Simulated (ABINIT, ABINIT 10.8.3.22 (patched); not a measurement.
**GaP (F-43m): one start, several treatments of the self-energy**

Aim: compare treatments of exchange, screening and correlation for the gap of GaP (F-43m).

Program: ABINIT 10.8.3.22 (patched build). Level of theory: LDA and many-body steps on it, plane waves. Results are calculated unless marked as measured.

**The experiments to reproduce.**

- Gap 2.25 ± 0.04 eV: optical gap from Tauc plot (fundamental, indirect); spectroscopic ellipsometry, Tauc-Lorentz fit and Tauc plot; 300 K; film (GaP layer on Si reference sample) on Si (“Assessment of GaPSb/Si tandem material association properties for photoelectrochemical cells”, 2020, arxiv:2002.02774).

Most raw output is cut from this account.

## Step 1: Set-up

Symmetry: F-43m, No. 216, cubic system. Conventional cell: a = 5.450 Å, b = 5.450 Å, c = 5.450 Å, α = 90.00°, β = 90.00°, γ = 90.00°. Nearest to Ga lie 4 P at 2.36 Å. Nearest to P lie 4 Ga at 2.36 Å. Farther neighbours are not listed.

The cell and positions come from the Crystallography Open Database and are kept as given unless a step says otherwise.

## Step 2: Empty states on the mesh, 4×4×4 mesh, 55 bands

This step: ABINIT 10.8.3.22 (patched build); DFT, LDA, plane waves, norm-conserving pseudopotentials.

The sums over transitions need many empty states on a uniform mesh; this step solves for them.

The input, run.abi:

```
acell 3*1.0 Angstrom
rprim 
  0.000000000000 2.725250000000 2.725250000000
  2.725250000000 0.000000000000 2.725250000000
  2.725250000000 2.725250000000 0.000000000000
ntypat 2
znucl 31 15
natom 2
typat 1 2
xred 
  0.000000000000 0.000000000000 0.000000000000
  0.250000000000 0.250000000000 0.250000000000
pp_dirpath "pseudos"
pseudos "Ga.upf, P.upf"
ecut 36
ngkpt 4 4 4
nshiftk 1
shiftk 0 0 0
kptopt 1
chksymbreak 0
iscf -2
irdden 1
istwfk *1
nband 55
nbdbuf 4
tolwfr 1e-09
nstep 60
prtvol 0
indata_prefix "in"
outdata_prefix "out"
tmpdata_prefix "tmp"
```

On the command line:

```console
$ abinit run.abi > log
```

Wall time 29 s (1 MPI rank of Arm Neoverse V1, shared host); peak memory 0.07 GiB.

This step gave:

```
gap                                                           : 1.498 eV
k of the valence top                                          : 0, 0, 0
k of the conduction bottom                                    : 0.5, 0, 0
least direct gap                                              : 1.601 eV
k points computed                                             : 8
lowest point of the top converged band, above the valence top : 46.77 eV
```

On this mesh the gap is 1.498 eV.

The density comes from a self-consistent run that is not shown.

## Step 3: Screening, 4×4×4 mesh, 51 bands, screening to 122.5 eV

The RPA dielectric matrix is built and inverted for each q.

This step: RPA screening on LDA, plane waves, norm-conserving pseudopotentials.

run.abi: that of step 2 with these lines changed.

```diff
@@ -20,10 +20,11 @@
 chksymbreak 0
-iscf -2
-irdden 1
 istwfk *1
-nband 55
-nbdbuf 4
-tolwfr 1e-09
-nstep 60
-prtvol 0
+occopt 1
+irdwfk 1
+optdriver 3
+nband 51
+ecuteps 4.5
+inclvkb 2
+awtr 1
+symchi 1
 indata_prefix "in"
```

On the command line:

```console
$ abinit run.abi > log
```

The job ended after 25 s (1 MPI rank; peak memory 0.21 GiB).

Numbers from this step:

```
ε∞ with local fields, on this mesh, along the program's q direction : 20.90
the same without local fields                                       : 22.65
plasma frequency                                                    : 24.76 eV
plane waves in the screening matrix                                 : 137
```

Local fields lower ε∞ by 8 %. On a Γ-centred mesh this coarse the value itself is usually too large, while a short band sum pulls it down.

## Step 4: G0W0, Godby-Needs plasmon pole

The self-energy is evaluated for the states that the input lists, and the levels follow from it, in one-shot runs by the linearised quasiparticle equation.

This step: G0W0 on LDA, plane waves, norm-conserving pseudopotentials.

run.abi: that of step 3 with these lines changed.

```diff
@@ -23,8 +23,17 @@
 irdwfk 1
-optdriver 3
+optdriver 4
 nband 51
+gwcalctyp 0
+ecutsigx 36
+symsigma 1
+nkptgw 2
+kptgw 
+  0.0000000000 0.0000000000 0.0000000000
+  0.5000000000 0.0000000000 0.0000000000
+bdgw 
+  7 13
+  8 12
 ecuteps 4.5
-inclvkb 2
-awtr 1
-symchi 1
+irdscr 1
+ppmodel 1
 indata_prefix "in"
```

On the command line:

```console
$ abinit run.abi > log
```

Elapsed: 9.6 s, on 1 MPI rank; peak memory 0.21 GiB.

Numbers from this step:

- G0W0 gap on the points computed: 2.235 eV
- starting gap on the mesh: 1.498 eV
- k of the valence top: 0, 0, 0
- k of the conduction bottom: 0.5, 0, 0
- Z at the valence top: 0.781
- Z at the conduction bottom: 0.794
- least direct G0W0 gap on the computed points: 2.334 eV

The gap on the mesh goes from 1.50 eV to 2.24 eV, a correction of +0.74 eV.

## Step 5: G0W0, Hybertsen-Louie plasmon pole

run.abi: that of step 4 with these lines changed.

```diff
@@ -37,3 +37,3 @@
 irdscr 1
-ppmodel 1
+ppmodel 2
 indata_prefix "in"
```

On the command line:

```console
$ abinit run.abi > log
```

Wall time 12 s (1 MPI rank); peak memory 0.21 GiB.

This step gave:

```
G0W0 gap on the points computed              : 2.273 eV
starting gap on the mesh                     : 1.498 eV
k of the valence top                         : 0, 0, 0
k of the conduction bottom                   : 0.5, 0, 0
Z at the valence top                         : 0.835
Z at the conduction bottom                   : 0.841
least direct G0W0 gap on the computed points : 2.353 eV
```

Against G0W0 in ABINIT (4×4×4 mesh, 51 bands, screening to 122.5 eV, Godby-Needs plasmon pole), the gap moves by +0.038 eV.

## Step 6: G0W0, von der Linden-Horsch plasmon pole

run.abi: that of step 5 with these lines changed.

```diff
@@ -37,3 +37,3 @@
 irdscr 1
-ppmodel 2
+ppmodel 3
 indata_prefix "in"
```

On the command line:

```console
$ abinit run.abi > log
```

Run time: 5.8 s. Hardware: 1 MPI rank; peak memory 0.21 GiB.

Numbers from this step:

* G0W0 gap on the points computed: 2.246 eV
* starting gap on the mesh: 1.498 eV
* k of the valence top: 0, 0, 0
* k of the conduction bottom: 0.5, 0, 0
* least direct G0W0 gap on the computed points: 2.349 eV

Against G0W0 in ABINIT (4×4×4 mesh, 51 bands, screening to 122.5 eV, Godby-Needs plasmon pole), the gap moves by +0.011 eV.

## Step 7: G0W0, Engel-Farid plasmon pole

run.abi: that of step 6 with these lines changed.

```diff
@@ -37,3 +37,3 @@
 irdscr 1
-ppmodel 3
+ppmodel 4
 indata_prefix "in"
```

On the command line:

```console
$ abinit run.abi > log
```

Run time: 5.7 s. Hardware: 1 MPI rank; peak memory 0.21 GiB.

This step gave:

```yaml
g0w0_gap_on_the_points_computed: 2.194 eV
starting_gap_on_the_mesh: 1.498 eV
k_of_the_valence_top: 0, 0, 0
k_of_the_conduction_bottom: 0.5, 0, 0
least_direct_g0w0_gap_on_the_computed_points: 2.262 eV
```

Against G0W0 in ABINIT (4×4×4 mesh, 51 bands, screening to 122.5 eV, Godby-Needs plasmon pole), the gap moves by −0.041 eV.

## Step 8: One-shot SEX

This step: one-shot SEX on LDA, plane waves, norm-conserving pseudopotentials.

run.abi: that of step 7 with these lines changed.

```diff
@@ -25,3 +25,3 @@
 nband 51
-gwcalctyp 0
+gwcalctyp 6
 ecutsigx 36
@@ -37,3 +37,2 @@
 irdscr 1
-ppmodel 4
 indata_prefix "in"
```

On the command line:

```console
$ abinit run.abi > log
```

Run time: 3.4 s. Hardware: 1 MPI rank; peak memory 0.19 GiB.

This step gave:

| Property | Result |
| --- | --- |
| quasiparticle gap on the points computed | 1.619 eV |
| starting gap on the mesh | 1.498 eV |
| k of the valence top | 0, 0, 0 |
| k of the conduction bottom | 0.5, 0, 0 |
| least direct quasiparticle gap on the computed points | 2.294 eV |

Against G0W0 in ABINIT (4×4×4 mesh, 51 bands, screening to 122.5 eV, Godby-Needs plasmon pole), the gap moves by −0.616 eV.

## Step 9: One-shot COHSEX

This step: one-shot COHSEX on LDA, plane waves, norm-conserving pseudopotentials.

run.abi: that of step 8 with these lines changed.

```diff
@@ -25,3 +25,3 @@
 nband 51
-gwcalctyp 6
+gwcalctyp 7
 ecutsigx 36
```

On the command line:

```console
$ abinit run.abi > log
```

Elapsed: 3.5 s, on 1 MPI rank; peak memory 0.19 GiB.

This step gave:

```yaml
quasiparticle_gap_on_the_points_computed: 2.659 eV
starting_gap_on_the_mesh: 1.498 eV
k_of_the_valence_top: 0, 0, 0
k_of_the_conduction_bottom: 0, 0, 0
least_direct_quasiparticle_gap_on_the_computed_points: 2.659 eV
```

Against G0W0 in ABINIT (4×4×4 mesh, 51 bands, screening to 122.5 eV, Godby-Needs plasmon pole), the gap moves by +0.424 eV.

## Step 10: One-shot Hartree-Fock

This step: one-shot Hartree-Fock on LDA, plane waves, norm-conserving pseudopotentials.

run.abi: that of step 9 with these lines changed.

```diff
@@ -24,4 +24,4 @@
 optdriver 4
-nband 51
-gwcalctyp 7
+nband 13
+gwcalctyp 5
 ecutsigx 36
@@ -35,4 +35,4 @@
   8 12
-ecuteps 4.5
-irdscr 1
+ixc_sigma 40
+fftgw 31
 indata_prefix "in"
```

On the command line:

```console
$ abinit run.abi > log
```

Run time: 3.2 s. Hardware: 1 MPI rank; peak memory 0.17 GiB.

Numbers from this step:

| Item | Value |
| --- | --- |
| quasiparticle gap on the points computed | 7.669 eV |
| starting gap on the mesh | 1.498 eV |
| k of the valence top | 0, 0, 0 |
| k of the conduction bottom | 0.5, 0, 0 |
| least direct quasiparticle gap on the computed points | 8.015 eV |

Against G0W0 in ABINIT (4×4×4 mesh, 51 bands, screening to 122.5 eV, Godby-Needs plasmon pole), the gap moves by +5.434 eV.

## Step 11: Screening, 4×4×4 mesh, 51 bands, screening to 122.5 eV

This step: RPA screening on LDA, plane waves, norm-conserving pseudopotentials.

run.abi: that of step 10 with these lines changed.

```diff
@@ -23,16 +23,14 @@
 irdwfk 1
-optdriver 4
-nband 13
-gwcalctyp 5
-ecutsigx 36
-symsigma 1
-nkptgw 2
-kptgw 
-  0.0000000000 0.0000000000 0.0000000000
-  0.5000000000 0.0000000000 0.0000000000
-bdgw 
-  7 13
-  8 12
-ixc_sigma 40
-fftgw 31
+optdriver 3
+nband 51
+ecuteps 4.5
+inclvkb 2
+awtr 1
+symchi 1
+gwcalctyp 2
+nfreqre 16
+freqremax 40 eV
+nfreqim 8
+spmeth 1
+nomegasf 120
 indata_prefix "in"
```

On the command line:

```console
$ abinit run.abi > log
```

Wall time 36 s (1 MPI rank); peak memory 0.25 GiB.

This step gave:

```yaml
eps_infinity_with_local_fields_on_this_mesh_along_the_program_s_q_direction: 21.13
the_same_without_local_fields: 22.91
plasma_frequency: 24.76 eV
plane_waves_in_the_screening_matrix: 137
```

## Step 12: G0W0, contour deformation

This step: G0W0 on LDA, plane waves, norm-conserving pseudopotentials.

run.abi: that of step 11 with these lines changed.

```diff
@@ -23,14 +23,16 @@
 irdwfk 1
-optdriver 3
+optdriver 4
 nband 51
+gwcalctyp 2
+ecutsigx 36
+symsigma 1
+nkptgw 2
+kptgw 
+  0.0000000000 0.0000000000 0.0000000000
+  0.5000000000 0.0000000000 0.0000000000
+bdgw 
+  7 13
+  8 12
 ecuteps 4.5
-inclvkb 2
-awtr 1
-symchi 1
-gwcalctyp 2
-nfreqre 16
-freqremax 40 eV
-nfreqim 8
-spmeth 1
-nomegasf 120
+irdscr 1
 indata_prefix "in"
```

On the command line:

```console
$ abinit run.abi > log
```

It took 7.9 s on 1 MPI rank; peak memory 0.27 GiB.

This step gave:

- G0W0 gap on the points computed: 2.195 eV
- starting gap on the mesh: 1.498 eV
- k of the valence top: 0, 0, 0
- k of the conduction bottom: 0.5, 0, 0
- least direct G0W0 gap on the computed points: 2.285 eV

Against G0W0 in ABINIT (4×4×4 mesh, 51 bands, screening to 122.5 eV, Godby-Needs plasmon pole), the gap moves by −0.040 eV.

## Step 13: Screening, 4×4×4 mesh, 51 bands, screening to 122.5 eV

This step: RPA screening on LDA, plane waves, norm-conserving pseudopotentials.

run.abi: that of step 12 with these lines changed.

```diff
@@ -23,16 +23,11 @@
 irdwfk 1
-optdriver 4
+optdriver 3
 nband 51
-gwcalctyp 2
-ecutsigx 36
-symsigma 1
-nkptgw 2
-kptgw 
-  0.0000000000 0.0000000000 0.0000000000
-  0.5000000000 0.0000000000 0.0000000000
-bdgw 
-  7 13
-  8 12
 ecuteps 4.5
-irdscr 1
+inclvkb 2
+awtr 1
+symchi 1
+gwcalctyp 1
+nfreqre 0
+nfreqim 16
 indata_prefix "in"
```

On the command line:

```console
$ abinit run.abi > log
```

Elapsed: 55 s, on 1 MPI rank; peak memory 0.21 GiB.

Numbers from this step:

```
ε∞ with local fields, on this mesh, along the program's q direction : 20.90
the same without local fields                                       : 22.65
plasma frequency                                                    : 24.76 eV
plane waves in the screening matrix                                 : 137
```

## Step 14: G0W0, analytic continuation

This step: G0W0 on LDA, plane waves, norm-conserving pseudopotentials.

run.abi: that of step 13 with these lines changed.

```diff
@@ -23,11 +23,18 @@
 irdwfk 1
-optdriver 3
+optdriver 4
 nband 51
+gwcalctyp 1
+ecutsigx 36
+symsigma 1
+nkptgw 2
+kptgw 
+  0.0000000000 0.0000000000 0.0000000000
+  0.5000000000 0.0000000000 0.0000000000
+bdgw 
+  7 13
+  8 12
 ecuteps 4.5
-inclvkb 2
-awtr 1
-symchi 1
-gwcalctyp 1
-nfreqre 0
-nfreqim 16
+irdscr 1
+nomegasi 12
+omegasimax 25 eV
 indata_prefix "in"
```

On the command line:

```console
$ abinit run.abi > log
```

The job ended after 9.5 s (1 MPI rank; peak memory 0.25 GiB).

This step gave:

```yaml
g0w0_gap_on_the_points_computed: 2.067 eV
starting_gap_on_the_mesh: 1.498 eV
k_of_the_valence_top: 0, 0, 0
k_of_the_conduction_bottom: 0.5, 0, 0
least_direct_g0w0_gap_on_the_computed_points: 2.173 eV
```

Against G0W0 in ABINIT (4×4×4 mesh, 51 bands, screening to 122.5 eV, Godby-Needs plasmon pole), the gap moves by −0.168 eV.

## Step 15: Side by side

Times are wall times on 1 MPI rank of Arm Neoverse V1, shared host, good to a factor of about two. A run's time includes the screening step that it read.

```tsv
run	mesh	bands	screening cutoff (eV)	DFT gap (eV)	gap on the mesh (eV)	direct (eV)	ε∞ used	time
G0W0, Godby-Needs plasmon pole	4×4×4	51	122.5	1.498	2.235	2.334	20.90	34 s
G0W0, Hybertsen-Louie plasmon pole	4×4×4	51	122.5	1.498	2.273	2.353	20.90	36 s
G0W0, von der Linden-Horsch plasmon pole	4×4×4	51	122.5	1.498	2.246	2.349	20.90	30 s
G0W0, Engel-Farid plasmon pole	4×4×4	51	122.5	1.498	2.194	2.262	20.90	30 s
one-shot SEX	4×4×4	51	122.5	1.498	1.619	2.294	20.90	28 s
one-shot COHSEX	4×4×4	51	122.5	1.498	2.659	2.659	20.90	28 s
one-shot Hartree-Fock	4×4×4	-	-	1.498	7.669	8.015	-	3.2 s
G0W0, contour deformation	4×4×4	51	122.5	1.498	2.195	2.285	21.13	44 s
G0W0, analytic continuation	4×4×4	51	122.5	1.498	2.067	2.173	20.90	65 s
```

## Step 16: What came out

| Property | Result |
| --- | --- |
| G0W0, Godby-Needs plasmon pole | 2.235 eV |
| G0W0, Hybertsen-Louie plasmon pole | 2.273 eV |
| G0W0, von der Linden-Horsch plasmon pole | 2.246 eV |
| G0W0, Engel-Farid plasmon pole | 2.194 eV |
| one-shot SEX | 1.619 eV |
| one-shot COHSEX | 2.659 eV |
| one-shot Hartree-Fock | 7.669 eV |
| G0W0, contour deformation | 2.195 eV |
| G0W0, analytic continuation | 2.067 eV |
| known limits | not at the basis limit; exchange with frozen shells missing; no spin-orbit coupling; coarse k mesh |

In words: G0W0, Hybertsen-Louie plasmon pole: +0.038 eV against G0W0, Godby-Needs plasmon pole. G0W0, von der Linden-Horsch plasmon pole: +0.011 eV against G0W0, Godby-Needs plasmon pole. G0W0, Engel-Farid plasmon pole: −0.041 eV against G0W0, Godby-Needs plasmon pole. One-shot SEX: −0.616 eV against G0W0, Godby-Needs plasmon pole. One-shot COHSEX: +0.424 eV against G0W0, Godby-Needs plasmon pole. One-shot Hartree-Fock: +5.434 eV against G0W0, Godby-Needs plasmon pole. G0W0, contour deformation: −0.040 eV against G0W0, Godby-Needs plasmon pole. G0W0, analytic continuation: −0.168 eV against G0W0, Godby-Needs plasmon pole. Bare exchange alone opens the gap to 7.67 eV; against G0W0, correlation takes back 5.43 eV. Static COHSEX lies above G0W0: it lacks the factor Z and overstates the Coulomb hole of the filled states. Against experiment, by G0W0, Godby-Needs plasmon pole: the gap of 2.24 eV lies −0.01 eV from the measured 2.25 ± 0.04 eV (indirect, 300 K, on Si, 2020). These are gaps on the mesh, at modest bands and cutoff. The calculation has static nuclei and no excitons; a measured gap holds zero-point and thermal motion, which mostly lowers it. Bands and cutoff are finite, so the gap is not at the basis limit. The miss can reach some tenths of an eV and take either sign; the mesh is an error of its own. In the G0W0 runs levels were corrected at 2 k points alone, so a gap called «on the mesh» is the least over those, and an edge elsewhere would be missed. The 4×4×4 mesh is coarse for this cell, which bears on the long-range parts of exchange and screening. The norm-conserving file of at least one element keeps a d shell over frozen s and p shells of the same row. Exchange with those shells is missing from the self-energy, an error of 0.3 to 0.9 eV in cases checked, whose sign depends on which edge lies on those atoms. The many-body steps are scalar-relativistic: spin-orbit coupling is not in them.

[Paths, hosts, dates, memory and timing lines, banners, echoed tables and standing remarks are left out of the program output.]

[Logs are printed without paths, hosts, clocks, repeated set-up lines and the standing remarks that a program may print on its own settings, such as how far it seeks lower states.]

[Runs of the session that timed out or met a known fault of the program may be left out.]

[Hosts, paths, dates, database ids (printed as entryN), source tags and the programs' standing remarks are cut or masked in the printed files.]

[G0W0 gaps are taken among the corrected bands and points alone; a level outside them can change the order at an edge.]

[Where the unnamed code stands beside ABINIT at settings called matched, ABINIT's density can come from a denser mesh and the files from another edition; pairs whose starting gaps differed by over 0.03 eV were left out, so agreement reads better than it is.]
